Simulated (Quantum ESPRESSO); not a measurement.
# E(M) of RbFeF3

How stiff is the total moment of RbFeF3, and does E(M) have further minima?

Calculated with Quantum ESPRESSO 7.5; PBEsol; plane waves with GBRV 1.5 PBEsol potentials, no spin-orbit coupling.

## 1. Set-up

It takes space group Pm-3m (No. 221, cubic). The conventional cell has a = 4.221 Å, b = 4.221 Å, c = 4.221 Å, α = 90.00°, β = 90.00°, γ = 90.00°. Rb has 12 F at 2.98 Å nearest. Nearest to Fe lie 6 F at 2.11 Å. Nearest to F lie 2 Fe at 2.11 Å and 4 Rb at 2.98 Å. Farther neighbours and most contacts between anions are not listed.

As a file:

```cif
data_structure
_symmetry_space_group_name_H-M 'P 1'
_symmetry_Int_Tables_number 1
_cell_length_a 4.2207
_cell_length_b 4.2207
_cell_length_c 4.2207
_cell_angle_alpha 90.000
_cell_angle_beta 90.000
_cell_angle_gamma 90.000
_cell_volume 75.19
loop_
_atom_site_label
_atom_site_type_symbol
_atom_site_fract_x
_atom_site_fract_y
_atom_site_fract_z
_atom_site_occupancy
Rb1 Rb 0.00000 0.00000 0.00000 1
Fe2 Fe 0.50000 0.50000 0.50000 1
F3 F 0.00000 0.50000 0.50000 1
F4 F 0.50000 0.00000 0.50000 1
F5 F 0.50000 0.50000 0.00000 1
```

The cell comes from Materials Project 2023-11-01, a database of computed structures, and need not be the stable phase.

## 2. The free run

Input file pw.in:

```
&CONTROL
  calculation = 'scf'
  prefix = 'pwscf'
  outdir = './tmp'
  pseudo_dir = './pseudo'
  disk_io = 'nowf'
/
&SYSTEM
  ibrav = 0
  nat = 5
  ntyp = 3
  ecutwfc = 40
  ecutrho = 280
  nbnd = 34
  occupations = 'smearing'
  smearing = 'fd'
  degauss = 0.00999582
  nspin = 2
  starting_magnetization(1) = 0
  starting_magnetization(2) = 0.25
  starting_magnetization(3) = 0
/
&ELECTRONS
  conv_thr = 1d-08
  electron_maxstep = 150
  mixing_beta = 0.3
/
ATOMIC_SPECIES
Rb     85.4678 rb_pbesol_v1.uspp.F.UPF
Fe     55.8450 fe_pbesol_v1.5.uspp.F.UPF
F      18.9984 f_pbesol_v1.4.uspp.F.UPF
CELL_PARAMETERS bohr
   7.9759576056    0.0000000000    0.0000000000
   0.0000000000    7.9759576056    0.0000000000
   0.0000000000    0.0000000000    7.9759576056
ATOMIC_POSITIONS crystal
Rb      0.0000000000    0.0000000000    0.0000000000
Fe      0.5000000000    0.5000000000    0.5000000000
F       0.0000000000    0.5000000000    0.5000000000
F       0.5000000000    0.0000000000    0.5000000000
F       0.5000000000    0.5000000000    0.0000000000
K_POINTS automatic
6 6 6 0 0 0
```

Command:

```
$ OMP_NUM_THREADS=1 mpirun -n 2 pw.x -nk 2 -in pw.in > pw.out
```

The program printed:

```text
Program PWSCF v.7.5 starts

     Message from routine setup:
     using ibrav=0 with symmetry is DISCOURAGED, use correct ibrav instead

     K-points division:     npool     =       2
     Subspace diagonalization in iterative solution of the eigenvalue problem:

     G-vector sticks info
     --------------------
     sticks:   dense  smooth     PW     G-vecs:    dense   smooth      PW
     Sum        1425     805    241                40243    17269    2945

     Using Slab Decomposition

     bravais-lattice index     =            0
     lattice parameter (alat)  =       7.9760  a.u.
     unit-cell volume          =     507.3977 (a.u.)^3
     number of atoms/cell      =            5
     number of atomic types    =            3
     number of electrons       =        46.00
     number of Kohn-Sham states=           34
     kinetic-energy cutoff     =      40.0000  Ry
     charge density cutoff     =     280.0000  Ry
     scf convergence threshold =      1.0E-08
     mixing beta               =       0.3000
     number of iterations used =            8  plain     mixing
     Exchange-correlation= SLA  PW   PSX  PSC
                           (   1   4  10   8   0   0   0)

     celldm(1)=   7.975958  celldm(2)=   0.000000  celldm(3)=   0.000000
     celldm(4)=   0.000000  celldm(5)=   0.000000  celldm(6)=   0.000000

     crystal axes: (cart. coord. in units of alat)
               a(1) = (   1.000000   0.000000   0.000000 )
               a(2) = (   0.000000   1.000000   0.000000 )
               a(3) = (   0.000000   0.000000   1.000000 )

     reciprocal axes: (cart. coord. in units 2 pi/alat)
               b(1) = (  1.000000  0.000000  0.000000 )
               b(2) = (  0.000000  1.000000  0.000000 )
               b(3) = (  0.000000  0.000000  1.000000 )

     PseudoPot. # 1 for Rb read from file:
     rb_pbesol_v1.uspp.F.UPF
     Pseudo is Ultrasoft + core correction, Zval =  9.0
     Generated by new atomic code, or converted to UPF format
     Using radial grid of  881 points,  6 beta functions with:
                l(1) =   0
                l(2) =   0
                l(3) =   1
                l(4) =   1
                l(5) =   2
                l(6) =   2
     Q(r) pseudized with  8 coefficients,  rinner =    1.900   1.900   1.900
                                                       1.900   1.900

     PseudoPot. # 2 for Fe read from file:
     fe_pbesol_v1.5.uspp.F.UPF
     Pseudo is Ultrasoft + core correction, Zval = 16.0
     Generated by new atomic code, or converted to UPF format
     Using radial grid of  861 points,  6 beta functions with:
                l(1) =   0
                l(2) =   0
                l(3) =   1
                l(4) =   1
                l(5) =   2
                l(6) =   2
     Q(r) pseudized with  8 coefficients,  rinner =    1.000   1.000   1.000
                                                       1.000   1.000

     PseudoPot. # 3 for F  read from file:
     f_pbesol_v1.4.uspp.F.UPF
     Pseudo is Ultrasoft, Zval =  7.0
     Generated by new atomic code, or converted to UPF format
     Using radial grid of  799 points,  4 beta functions with:
                l(1) =   0
                l(2) =   0
                l(3) =   1
                l(4) =   1
     Q(r) pseudized with  8 coefficients,  rinner =    0.950   0.950   0.950

     atomic species   valence    mass     pseudopotential
     Rb                9.00    85.46780     Rb( 1.00)
     Fe               16.00    55.84500     Fe( 1.00)
     F                 7.00    18.99840     F ( 1.00)

     Starting magnetic structure
     atomic species   magnetization
     Rb              0.000
     Fe              0.250
     F               0.000

     48 Sym. Ops., with inversion, found

   Cartesian axes

     site n.     atom                  positions (alat units)
         1        Rb     tau(   1) = (   0.0000000   0.0000000   0.0000000  )
         2        Fe     tau(   2) = (   0.5000000   0.5000000   0.5000000  )
         3        F      tau(   3) = (   0.0000000   0.5000000   0.5000000  )
         4        F      tau(   4) = (   0.5000000   0.0000000   0.5000000  )
         5        F      tau(   5) = (   0.5000000   0.5000000   0.0000000  )

     number of k points=    20  Fermi-Dirac smearing, width (Ry)=  0.0100
                       cart. coord. in units 2pi/alat
        k(    1) = (   0.0000000   0.0000000   0.0000000), wk =   0.0046296
        k(    2) = (   0.0000000   0.0000000   0.1666667), wk =   0.0277778
        k(    3) = (   0.0000000   0.0000000   0.3333333), wk =   0.0277778
        k(    4) = (   0.0000000   0.0000000  -0.5000000), wk =   0.0138889
        k(    5) = (   0.0000000   0.1666667   0.1666667), wk =   0.0555556
        [... 15 further k-points ...]

     Dense  grid:    40243 G-vectors     FFT dimensions: (  45,  45,  45)

     Smooth grid:    17269 G-vectors     FFT dimensions: (  36,  36,  36)

     Check: negative core charge=   -0.000019
     Generating pointlists ...
     new r_m :   0.2917 (alat units)  2.3264 (a.u.) for type    1
     new r_m :   0.2063 (alat units)  1.6450 (a.u.) for type    2
     new r_m :   0.2063 (alat units)  1.6450 (a.u.) for type    3

     Initial potential from superposition of free atoms

     starting charge      44.4942, renormalised to      46.0000

     negative rho (up, down):  3.595E-02 3.595E-02
     Starting wfcs are   35 randomized atomic wfcs

     Self-consistent Calculation

     iteration #  1     ecut=    40.00 Ry     beta= 0.30
     Davidson diagonalization with overlap
     ethr =  1.00E-02,  avg # of iterations =  4.0

     Threshold (ethr) on eigenvalues was too large:
     Diagonalizing with lowered threshold

     Davidson diagonalization with overlap
     ethr =  2.59E-04,  avg # of iterations =  3.2

     negative rho (up, down):  3.525E-02 3.525E-02

     total energy              =    -449.21620267 Ry
     estimated scf accuracy    <       0.12729393 Ry

     total magnetization       =     4.00 Bohr mag/cell
     absolute magnetization    =     4.00 Bohr mag/cell

     iteration #  2     ecut=    40.00 Ry     beta= 0.30
     Davidson diagonalization with overlap
     ethr =  2.77E-04,  avg # of iterations =  2.2

     negative rho (up, down):  3.485E-02 3.484E-02

     total energy              =    -449.21503176 Ry
     estimated scf accuracy    <       0.03765648 Ry

     total magnetization       =     4.00 Bohr mag/cell
     absolute magnetization    =     4.00 Bohr mag/cell

     iteration #  3     ecut=    40.00 Ry     beta= 0.30
     Davidson diagonalization with overlap
     ethr =  8.19E-05,  avg # of iterations =  2.8

     negative rho (up, down):  3.489E-02 3.488E-02

     total energy              =    -449.21912265 Ry
     estimated scf accuracy    <       0.00578657 Ry

     total magnetization       =     4.00 Bohr mag/cell
     absolute magnetization    =     4.00 Bohr mag/cell

     [... further iterations left out ...]

     iteration #  7     ecut=    40.00 Ry     beta= 0.30
     Davidson diagonalization with overlap
     ethr =  1.32E-08,  avg # of iterations =  2.1

     negative rho (up, down):  3.498E-02 3.498E-02

     total energy              =    -449.22007969 Ry
     estimated scf accuracy    <       0.00000164 Ry

     total magnetization       =     4.00 Bohr mag/cell
     absolute magnetization    =     4.02 Bohr mag/cell

     iteration #  8     ecut=    40.00 Ry     beta= 0.30
     Davidson diagonalization with overlap
     ethr =  3.57E-09,  avg # of iterations =  2.0

     negative rho (up, down):  3.498E-02 3.498E-02

     total energy              =    -449.22008059 Ry
     estimated scf accuracy    <       0.00000014 Ry

     total magnetization       =     4.00 Bohr mag/cell
     absolute magnetization    =     4.02 Bohr mag/cell

     iteration #  9     ecut=    40.00 Ry     beta= 0.30
     Davidson diagonalization with overlap
     ethr =  3.13E-10,  avg # of iterations =  2.1

     negative rho (up, down):  3.498E-02 3.498E-02

     total energy              =    -449.22008085 Ry
     estimated scf accuracy    <       0.00000002 Ry

     total magnetization       =     4.00 Bohr mag/cell
     absolute magnetization    =     4.02 Bohr mag/cell

     iteration # 10     ecut=    40.00 Ry     beta= 0.30
     Davidson diagonalization with overlap
     ethr =  5.33E-11,  avg # of iterations =  2.1

     negative rho (up, down):  3.498E-02 3.498E-02

     Magnetic moment per site  (integrated on atomic sphere of radius R)
     atom   1 (R=0.292)  charge=  7.3324  magn= -0.0013
     atom   2 (R=0.206)  charge= 13.4189  magn=  3.4468
     atom   3 (R=0.206)  charge=  6.6750  magn=  0.0833
     atom   4 (R=0.206)  charge=  6.6750  magn=  0.0833
     atom   5 (R=0.206)  charge=  6.6750  magn=  0.0833

     End of self-consistent calculation

     [... lines left out ...]
     the Fermi energy is     7.8481 ev

!    total energy              =    -449.22008106 Ry
     estimated scf accuracy    <          2.5E-09 Ry
     smearing contrib. (-TS)   =      -0.01492477 Ry
     internal energy E=F+TS    =    -449.20515629 Ry

     The total energy is F=E-TS. E is the sum of the following terms:
     one-electron contribution =    -285.33152178 Ry
     hartree contribution      =     164.09568558 Ry
     xc contribution           =     -69.67675895 Ry
     ewald contribution        =    -258.29256115 Ry

     total magnetization       =     4.00 Bohr mag/cell
     absolute magnetization    =     4.02 Bohr mag/cell

     convergence has been achieved in  10 iterations

=------------------------------------------------------------------------------=
   JOB DONE.
=------------------------------------------------------------------------------=
```

Run time: 17 s. Hardware: 2 MPI ranks of Intel Xeon 6975P-C (Granite Rapids), shared host; peak memory 0.35 GiB; 34 s of CPU time.

Spin moment in the atom's sphere by atom:

| atom | spin moment in the atom's sphere (μB) |
| --- | --- |
| Rb1 | 0.00 |
| Fe2 | 3.45 |
| F3 | 0.08 |
| F4 | 0.08 |
| F5 | 0.08 |

This step gave:

- smearing term TS: 0.2031 eV
- magnetization: 4 μB
- absolute magnetization: 4.018 μB
- final state: ferromagnetic

## 3. Moment fixed at 0 μB

The two spin channels are filled to separate Fermi energies, so that the total moment meets the target. Half of the up one less the down one is the slope dE/dM.

Changes to pw.in since step 2:

```diff
@@ -13,3 +13,3 @@
   ecutrho = 280
-  nbnd = 34
+  nbnd = 35
   occupations = 'smearing'
@@ -19,4 +19,5 @@
   starting_magnetization(1) = 0
-  starting_magnetization(2) = 0.25
+  starting_magnetization(2) = 0.0125
   starting_magnetization(3) = 0
+  tot_magnetization = 0
 /
```

The program printed:

```text
     [... lines left out ...]
Program PWSCF v.7.5 starts
     [... lines left out ...]
     number of atoms/cell      =            5
     [... lines left out ...]
     number of electrons       =        46.00 (up:  23.00, down:  23.00)
     number of Kohn-Sham states=           35
     kinetic-energy cutoff     =      40.0000  Ry
     charge density cutoff     =     280.0000  Ry
     scf convergence threshold =      1.0E-08
     [... lines left out ...]
     48 Sym. Ops., with inversion, found
     [... lines left out ...]
     number of k points=    20  Fermi-Dirac smearing, width (Ry)=  0.0100
     [... lines left out ...]
     iteration # 10     ecut=    40.00 Ry     beta= 0.30
     [... lines left out ...]
     Magnetic moment per site  (integrated on atomic sphere of radius R)
     atom   1 (R=0.292)  charge=  7.3305  magn=  0.0000
     atom   2 (R=0.206)  charge= 13.4622  magn=  0.0008
     atom   3 (R=0.206)  charge=  6.6481  magn= -0.0002
     atom   4 (R=0.206)  charge=  6.6481  magn= -0.0002
     atom   5 (R=0.206)  charge=  6.6481  magn= -0.0002
     [... lines left out ...]
     the spin up/dw Fermi energies are     6.8291    6.8301 ev
!    total energy              =    -449.08123102 Ry
     estimated scf accuracy    <          9.2E-09 Ry
     smearing contrib. (-TS)   =      -0.03211851 Ry
     [... lines left out ...]
     total magnetization       =     0.00 Bohr mag/cell
     absolute magnetization    =     0.01 Bohr mag/cell
     convergence has been achieved in  10 iterations
```

The job ended after 18 s (2 MPI ranks; peak memory 0.27 GiB).

Read from the output:

* magnetization: 0 μB
* absolute magnetization: 0.012 μB
* half the difference of the two Fermi energies: -0.5 meV
* largest moment: 0 μB

## 4. Moment fixed at 0.675 μB

Changes to pw.in since step 3:

```diff
@@ -19,5 +19,5 @@
   starting_magnetization(1) = 0
-  starting_magnetization(2) = 0.0125
+  starting_magnetization(2) = 0.0422
   starting_magnetization(3) = 0
-  tot_magnetization = 0
+  tot_magnetization = 0.675
 /
```

The program printed:

```text
     [... lines left out ...]
Program PWSCF v.7.5 starts
     [... lines left out ...]
     number of atoms/cell      =            5
     [... lines left out ...]
     number of electrons       =        46.00 (up:  23.34, down:  22.66)
     number of Kohn-Sham states=           35
     kinetic-energy cutoff     =      40.0000  Ry
     charge density cutoff     =     280.0000  Ry
     scf convergence threshold =      1.0E-08
     [... lines left out ...]
     48 Sym. Ops., with inversion, found
     [... lines left out ...]
     number of k points=    20  Fermi-Dirac smearing, width (Ry)=  0.0100
     [... lines left out ...]
     iteration # 15     ecut=    40.00 Ry     beta= 0.30
     [... lines left out ...]
     Magnetic moment per site  (integrated on atomic sphere of radius R)
     atom   1 (R=0.292)  charge=  7.3305  magn= -0.0001
     atom   2 (R=0.206)  charge= 13.4603  magn=  0.6345
     atom   3 (R=0.206)  charge=  6.6490  magn= -0.0044
     atom   4 (R=0.206)  charge=  6.6490  magn= -0.0044
     atom   5 (R=0.206)  charge=  6.6490  magn= -0.0044
     [... lines left out ...]
     the spin up/dw Fermi energies are     6.5930    7.0392 ev
!    total energy              =    -449.08718392 Ry
     estimated scf accuracy    <          3.0E-09 Ry
     smearing contrib. (-TS)   =      -0.02985888 Ry
     [... lines left out ...]
     total magnetization       =     0.68 Bohr mag/cell
     absolute magnetization    =     0.72 Bohr mag/cell
     convergence has been achieved in  15 iterations
```

Wall time 25 s (2 MPI ranks); peak memory 0.25 GiB; 49 s of CPU time.

Spin moment in the atom's sphere by atom:

| atom | spin moment in the atom's sphere (μB) |
| --- | --- |
| Rb1 | 0.000 |
| Fe2 | 0.634 |
| F3 | -0.004 |
| F4 | -0.004 |
| F5 | -0.004 |

This step gave:

| Quantity | Value |
| --- | --- |
| magnetization | 0.675 μB |
| absolute magnetization | 0.718 μB |
| half the difference of the two Fermi energies | -223.1 meV |

[end of part 1 of 2]

[Logs and program files are shortened in this print: banners, set-up blocks, solver, clock and traceback lines can be left out without a mark of their own.]

[Logs are printed without paths, hosts, clocks, repeated set-up lines and the standing remarks that a program may print on its own settings, such as how far it seeks lower states.]

[Hosts, paths, dates, database ids (printed as entryN), source tags and the programs' standing remarks are cut or masked in the printed files.]

[Where a cell is said to come from a database of computed structures, the database is the Materials Project.]
